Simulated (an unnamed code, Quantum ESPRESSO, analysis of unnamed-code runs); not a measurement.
# Cost and accuracy of the highest mode of the displaced atoms of H_i in CaWO₄ (I4_1/a)

How far must the settings be pushed before the highest mode of the displaced atoms of H_i (+1) in CaWO₄ (I4_1/a) settles, and what does each step cost?

Plane-wave PAW DFT in the unnamed code at the zone centre of each supercell. After a relaxation a few atoms at the defect (those nearest to its light atom or its centre) are displaced, the others held, and the harmonic modes are solved. Times come from shared hosts of several kinds and count the displaced-atom runs alone. These are calculated values, not measurements.

The space group named is that of the starting entry; the relaxed host can have a higher one. Starting site of the defect: 6-fold void. In the base set-up the atom that carries the highest mode (H) ends with O at 1.00, O at 1.77, W at 2.37, Ca at 2.37, W at 2.43, O at 2.44 and O at 2.51 Å as nearest neighbours. The structures are local minima reached from one kind of start; other sites or distortions can lie lower, and none is compared here.

## 1. Size of the cell

Images of the defect overlap, and the zone centre samples the host's bands coarsely; both fade as cells grow, though unevenly, since the sampling depends on the cell's shape. All at PBEsol, 420 eV.

| host atoms (repeat) | highest modes (cm⁻¹) | highest lies on | atoms displaced | wall time × threads | note |
| --- | --- | --- | --- | --- | --- |
| 48 (7.4 Å) | 3092, 1034, 866 | H49, share 0.94 | 8 | 2.4 min × 4 |  |
| 96 (10.4 Å) | 2745, 1081, 1003 | H97, share 0.93 | 6 | 9 min × 4 | unlike the base (H has O 1.03, O 1.63, Ca 2.36, W 2.50, O 2.51, O 2.62, Ca 2.69 Å) |
| 144 (12.4 Å) | 2768, 1079, 999 | H145, share 0.93 | 6 | 26 min × 4 | unlike the base (H has O 1.02, O 1.64, Ca 2.36, W 2.49, O 2.50, O 2.60, Ca 2.68 Å) |

No other cell keeps the base's structure, so the effect of the cell isn't known, and the base may not be what larger cells hold.

## 2. Plane-wave cutoff

The host’s cell is kept, and all else is run anew at each cutoff; differences of energies settle sooner than total energies. 48 host atoms, PBEsol.

| cutoff (eV) | highest modes (cm⁻¹) | highest lies on | atoms displaced | wall time × threads | note |
| --- | --- | --- | --- | --- | --- |
| 420 | 3092, 1034, 866 | H49, share 0.94 | 8 | 2.4 min × 4 |  |
| 520 | 3094, 1034, 866 | H49, share 0.94 | 8 | 2.4 min × 4 |  |
| 700 | 3092, 1034, 867 | H49, share 0.94 | 8 | 3.3 min × 4 |  |

Against the cutoff it is within about 10 cm⁻¹ of the last value from 420 eV on. The lowest cutoff compared, 420 eV, is off by 0 cm⁻¹.

## 3. Functional

Each functional has its own host cell and relaxed structures. 48 host atoms. r2SCAN runs at 500 eV.

| functional | highest modes (cm⁻¹) | highest lies on | atoms displaced | wall time × threads | note |
| --- | --- | --- | --- | --- | --- |
| LDA | 2901, 1120, 915 | H49, share 0.94 | 5 | 44 s × 4 |  |
| PBEsol | 3092, 1034, 866 | H49, share 0.94 | 8 | 2.4 min × 4 |  |
| r2SCAN | 3446, 1025, 866 | H49, share 0.94 | 8 | 3.4 min × 4 | grid coarser than the program advises |

The functionals span 545 cm⁻¹, from LDA (2901) to r2SCAN (3446).

## 4. Another program

The same cell of 48 host atoms and the same functional (PBEsol) in Quantum ESPRESSO 7.5, with its own relaxed host cell, other potentials and other cutoffs, and force constants from separate displaced runs.

| program, potentials | highest modes (cm⁻¹) | highest lies on | atoms displaced | wall time × threads | note |
| --- | --- | --- | --- | --- | --- |
| unnamed code, own PAW | 3092, 1034, 866 | H49, share 0.94 | 8 | 2.4 min × 4 |  |
| Quantum ESPRESSO, GBRV 1.5 PBEsol, 45 Ry | 2570, 1116, 1044 | H49, share 0.93 | 4 | – | unlike the base (H has O 1.05, O 1.57, Ca 2.34, O 2.48, W 2.50, O 2.57 Å) |

## 5. Number of displaced atoms

A local mode needs only the atoms that take part in it. 48 host atoms, PBEsol.

| asked for | highest modes (cm⁻¹) | highest lies on | atoms displaced | wall time × threads | note |
| --- | --- | --- | --- | --- | --- |
| 1 | 2995, 1014, 829 | H49, share 1.00 | 1 | 15 s × 4 |  |
| 2 | 3091, 1021, 840 | H49, share 0.94 | 2 | 29 s × 4 |  |
| 4 | 3092, 1028, 846 | H49, share 0.94 | 4 | 55 s × 4 |  |
| 8 | 3092, 1034, 866 | H49, share 0.94 | 8 | 1.8 min × 4 |  |
| 14 | 3092, 1034, 894 | H49, share 0.94 | 14 | 3.1 min × 4 |  |

Against the number of displaced atoms the highest mode is within about 10 cm⁻¹ of the last value from 2 atoms on. The lower modes can settle later.

## 6. Outcome

| Property | Result |
| --- | --- |
| spread over the cutoffs, unmarked rows | 2 cm⁻¹ |
| spread over these functionals, unmarked rows | 545 cm⁻¹ |

No other cell keeps the base's structure, so the effect of the cell isn't known, and the base may not be what larger cells hold. Among the unmarked rows shown, the highest mode of the displaced atoms spans, largest first: the local or semilocal functional (545 cm⁻¹), the number of displaced atoms (97 cm⁻¹) and the cutoff (2 cm⁻¹). Each range rests on a few rows, one of which can set it, so near ranges are not ranked by this. With the marked rows counted, the ranges are: size of the cell 347 cm⁻¹; the order can then change. Harmonic modes with the far atoms held. The modes aren't set against the host's spectrum here; a mode inside it is discrete only because the far atoms are held. Rows marked as unlike the base differ from it in neighbours, bond lengths or modes: another site, or the same one much changed. They are left out of the comparisons, so the ranges can understate what a setting does, and which structure lies lower wasn't compared. The number of displaced atoms differs between some rows, which moves the lower modes more than the highest. 2 more set-ups of this series ran and are not shown (cutoff 280, cutoff 340): failed, did not pass the tests of state used here, repeated a row, stood alone in its kind, or finished and is held back. With them the ranges can be wider and the order can change.

Measured cost of this study's runs, whether or not they are used above, on shared hosts:

| program | run | level | formula | atoms | charge | k-mesh | cutoff | hardware | runs | wall time |
| --- | --- | --- | --- | --- | --- | --- | --- | --- | --- | --- |
| unnamed code | cell relaxation | LDA | CaWO4 | 12 | 0 | 8×8×8 | 420 eV | 4 threads of Intel Xeon 6975P-C (Granite Rapids) | 1 | 35 s |
| unnamed code | SCF | LDA | CaWO4; Ca8HW8O32 | 12 to 49 | 0 to +1 | 1×1×1 to 8×8×8 | 420 eV | 4 threads of Intel Xeon 6975P-C (Granite Rapids) | 4 | 1.3 to 4 s each |
| unnamed code | relaxation of atoms | LDA | CaWO4; Ca8HW8O32 | 48 to 49 | 0 to +1 | 1×1×1 | 420 eV | 4 threads of Intel Xeon 6975P-C (Granite Rapids) | 4 | 3 to 20 s each |
| unnamed code | write-host-input (post-processing) | LDA | CaWO4 | 12 | 0 | – | – | 4 threads of Intel Xeon 6975P-C (Granite Rapids) | 2 | 0.38 to 0.51 s each |
| unnamed code | SCF | LDA, spin-polarised | Ca8HW8O32 | 49 | 0 | 1×1×1 | 420 eV | 4 threads of Intel Xeon 6975P-C (Granite Rapids) | 1 | 8.7 s |
| unnamed code | SCF and bands | LDA | CaWO4 | 12 | 0 | 8×8×8 | 420 eV | 4 threads of Intel Xeon 6975P-C (Granite Rapids) | 1 | 10 s |
| unnamed code | place-levels (post-processing) | LDA | Ca8HW8O32 | 49 | 0 | – | – | 4 threads of Intel Xeon 6975P-C (Granite Rapids) | 1 | 0.12 s |
| unnamed code | DFPT phonons | LDA | CaWO4 | 12 | 0 | 6×6×6 | 420 eV | 4 threads of Intel Xeon 6975P-C (Granite Rapids) | 1 | 3.9 min |
| unnamed code | phonons of some atoms, from a saved state | LDA | Ca8HW8O32 | 49 | +1 | 1×1×1 | 420 eV | 4 threads of Intel Xeon 6975P-C (Granite Rapids) | 1 | 44 s |
| unnamed code | cell relaxation | PBEsol | CaWO4 | 12 | 0 | 8×8×8 | 420 eV | 4 threads of Arm Neoverse V2 | 1 | 43 s |
| unnamed code | DFPT phonons | PBEsol | CaWO4 | 12 | 0 | 6×6×6 to 7×7×7 | 420 eV | 4 threads of Arm Neoverse V2 | 2 | 7.1 to 11 min each |
| unnamed code | SCF | PBEsol | CaWO4 | 12 to 96 | 0 | 1×1×1 to 8×8×8 | 420 eV | 4 threads of Arm Neoverse V2 | 3 | 2.4 to 10 s each |
| unnamed code | relaxation of atoms | PBEsol | CaWO4; Ca16HW16O64 | 24 to 97 | 0 to +1 | 1×1×1 to 2×2×1 | 420 eV | 4 threads of Arm Neoverse V2 | 4 | 3.3 s to 4 min each |
| unnamed code | write-host-input (post-processing) | PBEsol | CaWO4 | 12 | 0 | – | – | 4 threads of Arm Neoverse V2 | 2 | 0.57 to 0.67 s each |
| unnamed code | SCF, from a saved state | PBEsol | Ca16HW16O64 | 97 | +1 | 1×1×1 | 420 eV | 4 threads of Arm Neoverse V2 | 1 | 12 s |
| unnamed code | SCF, from a saved state | PBEsol, spin-polarised | Ca16HW16O64 | 97 | 0 | 1×1×1 | 420 eV | 4 threads of Arm Neoverse V2 | 1 | 51 s |
| unnamed code | SCF and bands | PBEsol | CaWO4 | 12 | 0 | 8×8×8 | 420 eV | 4 threads of Arm Neoverse V2 | 1 | 17 s |
| unnamed code | phonons of some atoms, from a saved state | PBEsol | Ca16HW16O64 | 97 | +1 | 1×1×1 | 420 eV | 4 threads of Arm Neoverse V2 | 1 | 9 min |
| unnamed code | SCF | PBEsol | CaWO4 | 12 to 48 | 0 | 1×1×1 to 8×8×8 | 420 eV to 520 eV | 4 threads of Intel Xeon Platinum 8488C (Sapphire Rapids) | 6 | 1.9 to 14 s each |
| unnamed code | relaxation of atoms | PBEsol | CaWO4; Ca8HW8O32 | 48 to 49 | 0 to +1 | 1×1×1 | 420 eV to 520 eV | 4 threads of Intel Xeon Platinum 8488C (Sapphire Rapids) | 8 | 4.6 to 50 s each |
| unnamed code | write-host-input (post-processing) | PBEsol | CaWO4 | 12 | 0 | – | – | 4 threads of Intel Xeon Platinum 8488C (Sapphire Rapids) | 3 | 0.52 to 0.65 s each |
| unnamed code | SCF, from a saved state | PBEsol | Ca8HW8O32 | 49 | +1 | 1×1×1 | 420 eV to 520 eV | 4 threads of Intel Xeon Platinum 8488C (Sapphire Rapids) | 2 | 2.4 to 3.2 s each |
| unnamed code | SCF, from a saved state | PBEsol, spin-polarised | Ca8HW8O32 | 49 | 0 | 1×1×1 | 420 eV to 520 eV | 4 threads of Intel Xeon Platinum 8488C (Sapphire Rapids) | 2 | 7.7 to 11 s each |
| unnamed code | SCF and bands | PBEsol | CaWO4 | 12 | 0 | 8×8×8 | 420 eV to 520 eV | 4 threads of Intel Xeon Platinum 8488C (Sapphire Rapids) | 2 | 14 to 21 s each |
| unnamed code | place-levels (post-processing) | PBEsol | Ca8HW8O32 | 49 | 0 | – | – | 4 threads of Intel Xeon Platinum 8488C (Sapphire Rapids) | 2 | 0.15 s each |
| unnamed code | phonons of some atoms, from a saved state | PBEsol | Ca8HW8O32 | 49 | +1 | 1×1×1 | 420 eV to 520 eV | 4 threads of Intel Xeon Platinum 8488C (Sapphire Rapids) | 6 | 15 s to 3.1 min each |
| unnamed code | SCF | PBEsol | CaWO4 | 12 to 144 | 0 | 1×1×1 to 8×8×8 | 420 eV | 4 threads of Arm Neoverse V1 | 2 | 7.7 to 40 s each |
| unnamed code | relaxation of atoms | PBEsol | CaWO4; Ca24HW24O96 | 12 to 145 | 0 to +1 | 1×1×1 to 2×2×3 | 420 eV | 4 threads of Arm Neoverse V1 | 4 | 2.6 s to 13 min each |
| unnamed code | write-host-input (post-processing) | PBEsol | CaWO4 | 12 | 0 | – | – | 4 threads of Arm Neoverse V1 | 2 | 0.69 to 0.8 s each |
| unnamed code | SCF, from a saved state | PBEsol | Ca24HW24O96 | 145 | +1 | 1×1×1 | 420 eV | 4 threads of Arm Neoverse V1 | 1 | 39 s |
| unnamed code | SCF, from a saved state | PBEsol, spin-polarised | Ca24HW24O96 | 145 | 0 | 1×1×1 | 420 eV | 4 threads of Arm Neoverse V1 | 1 | 2.7 min |
| unnamed code | SCF and bands | PBEsol | CaWO4 | 12 | 0 | 2×2×3 | 420 eV | 4 threads of Arm Neoverse V1 | 1 | 28 s |
| unnamed code | place-levels (post-processing) | PBEsol | Ca24HW24O96 | 145 | 0 | – | – | 4 threads of Arm Neoverse V1 | 1 | 0.2 s |
| unnamed code | DFPT phonons | PBEsol | CaWO4 | 12 | 0 | 6×6×6 | 420 eV | 4 threads of Arm Neoverse V1 | 1 | 9 min |
| unnamed code | phonons of some atoms, from a saved state | PBEsol | Ca24HW24O96 | 145 | +1 | 1×1×1 | 420 eV | 4 threads of Arm Neoverse V1 | 1 | 26 min |
| unnamed code | cell relaxation | r2SCAN | CaWO4 | 12 | 0 | 8×8×8 | 500 eV | 4 threads of Intel Xeon Platinum 8375C at 2.90GHz (Ice Lake) | 1 | 56 s |
| unnamed code | SCF | r2SCAN | CaWO4 | 12 to 48 | 0 | 1×1×1 to 8×8×8 | 500 eV | 4 threads of Intel Xeon Platinum 8375C at 2.90GHz (Ice Lake) | 3 | 3.1 to 10 s each |
| unnamed code | relaxation of atoms | r2SCAN | CaWO4; Ca8HW8O32 | 48 to 49 | 0 to +1 | 1×1×1 | 500 eV | 4 threads of Intel Xeon Platinum 8375C at 2.90GHz (Ice Lake) | 4 | 11 to 70 s each |
| unnamed code | write-host-input (post-processing) | r2SCAN | CaWO4 | 12 | 0 | – | – | 4 threads of Intel Xeon Platinum 8375C at 2.90GHz (Ice Lake) | 2 | 0.56 to 0.68 s each |
| unnamed code | SCF, from a saved state | r2SCAN | Ca8HW8O32 | 49 | +1 | 1×1×1 | 500 eV | 4 threads of Intel Xeon Platinum 8375C at 2.90GHz (Ice Lake) | 1 | 3.8 s |
| unnamed code | SCF, from a saved state | r2SCAN, spin-polarised | Ca8HW8O32 | 49 | 0 | 1×1×1 | 500 eV | 4 threads of Intel Xeon Platinum 8375C at 2.90GHz (Ice Lake) | 1 | 18 s |
| unnamed code | SCF and bands | r2SCAN | CaWO4 | 12 | 0 | 8×8×8 | 500 eV | 4 threads of Intel Xeon Platinum 8375C at 2.90GHz (Ice Lake) | 1 | 26 s |
| unnamed code | place-levels (post-processing) | r2SCAN | Ca8HW8O32 | 49 | 0 | – | – | 4 threads of Intel Xeon Platinum 8375C at 2.90GHz (Ice Lake) | 1 | 0.15 s |
| unnamed code | phonons of some atoms, from a saved state | r2SCAN | Ca8HW8O32 | 49 | +1 | 1×1×1 | 500 eV | 4 threads of Intel Xeon Platinum 8375C at 2.90GHz (Ice Lake) | 1 | 3.4 min |
| unnamed code | relaxation of atoms | PBEsol | Ca8HW8O32; CaWO4 | 48 to 49 | 0 to +1 | 1×1×1 | 420 eV | 4 threads of Intel Xeon Platinum 8259CL at 2.50GHz (Skylake/Cascade Lake) | 2 | 9.7 to 49 s each |
| unnamed code | write-host-input (post-processing) | PBEsol | CaWO4 | 12 | 0 | – | – | 4 threads of Intel Xeon Platinum 8259CL at 2.50GHz (Skylake/Cascade Lake) | 2 | 0.82 to 0.99 s each |
| unnamed code | SCF, from a saved state | PBEsol | Ca8HW8O32 | 49 | +1 | 1×1×1 | 420 eV | 4 threads of Intel Xeon Platinum 8259CL at 2.50GHz (Skylake/Cascade Lake) | 1 | 3.3 s |
| unnamed code | SCF, from a saved state | PBEsol, spin-polarised | Ca8HW8O32 | 49 | 0 | 1×1×1 | 420 eV | 4 threads of Intel Xeon Platinum 8259CL at 2.50GHz (Skylake/Cascade Lake) | 1 | 11 s |
| unnamed code | SCF | PBEsol | CaWO4 | 48 | 0 | 1×1×1 | 420 eV | 4 threads of Intel Xeon Platinum 8259CL at 2.50GHz (Skylake/Cascade Lake) | 1 | 4.8 s |
| unnamed code | SCF and bands | PBEsol | CaWO4 | 12 | 0 | 8×8×8 | 420 eV | 4 threads of Intel Xeon Platinum 8259CL at 2.50GHz (Skylake/Cascade Lake) | 1 | 21 s |
| unnamed code | place-levels (post-processing) | PBEsol | Ca8HW8O32 | 49 | 0 | – | – | 4 threads of Intel Xeon Platinum 8259CL at 2.50GHz (Skylake/Cascade Lake) | 1 | 0.23 s |
| unnamed code | phonons of some atoms, from a saved state | PBEsol | Ca8HW8O32 | 49 | +1 | 1×1×1 | 420 eV | 4 threads of Intel Xeon Platinum 8259CL at 2.50GHz (Skylake/Cascade Lake) | 1 | 2.4 min |
| unnamed code | SCF | PBEsol | CaWO4 | 12 to 48 | 0 | 1×1×1 to 8×8×8 | 700 eV | 4 threads of Intel Xeon Platinum 8375C at 2.90GHz (Ice Lake) | 3 | 3.1 to 12 s each |
| unnamed code | relaxation of atoms | PBEsol | CaWO4; Ca8HW8O32 | 48 to 49 | 0 to +1 | 1×1×1 | 700 eV | 4 threads of Intel Xeon Platinum 8375C at 2.90GHz (Ice Lake) | 4 | 8.2 to 62 s each |
| unnamed code | write-host-input (post-processing) | PBEsol | CaWO4 | 12 | 0 | – | – | 4 threads of Intel Xeon Platinum 8375C at 2.90GHz (Ice Lake) | 2 | 0.54 to 0.63 s each |
| unnamed code | SCF, from a saved state | PBEsol | Ca8HW8O32 | 49 | +1 | 1×1×1 | 700 eV | 4 threads of Intel Xeon Platinum 8375C at 2.90GHz (Ice Lake) | 1 | 4.1 s |
| unnamed code | SCF, from a saved state | PBEsol, spin-polarised | Ca8HW8O32 | 49 | 0 | 1×1×1 | 700 eV | 4 threads of Intel Xeon Platinum 8375C at 2.90GHz (Ice Lake) | 1 | 15 s |
| unnamed code | SCF and bands | PBEsol | CaWO4 | 12 | 0 | 8×8×8 | 700 eV | 4 threads of Intel Xeon Platinum 8375C at 2.90GHz (Ice Lake) | 1 | 30 s |
| unnamed code | place-levels (post-processing) | PBEsol | Ca8HW8O32 | 49 | 0 | – | – | 4 threads of Intel Xeon Platinum 8375C at 2.90GHz (Ice Lake) | 1 | 0.14 s |
| unnamed code | phonons of some atoms, from a saved state | PBEsol | Ca8HW8O32 | 49 | +1 | 1×1×1 | 700 eV | 4 threads of Intel Xeon Platinum 8375C at 2.90GHz (Ice Lake) | 1 | 3.3 min |

Each time is that of one step. Some steps read the files of earlier runs, which need not all be listed here.

[Hosts, paths, dates, database ids (printed as entryN), source tags and the programs' standing remarks are cut or masked in the printed files.]
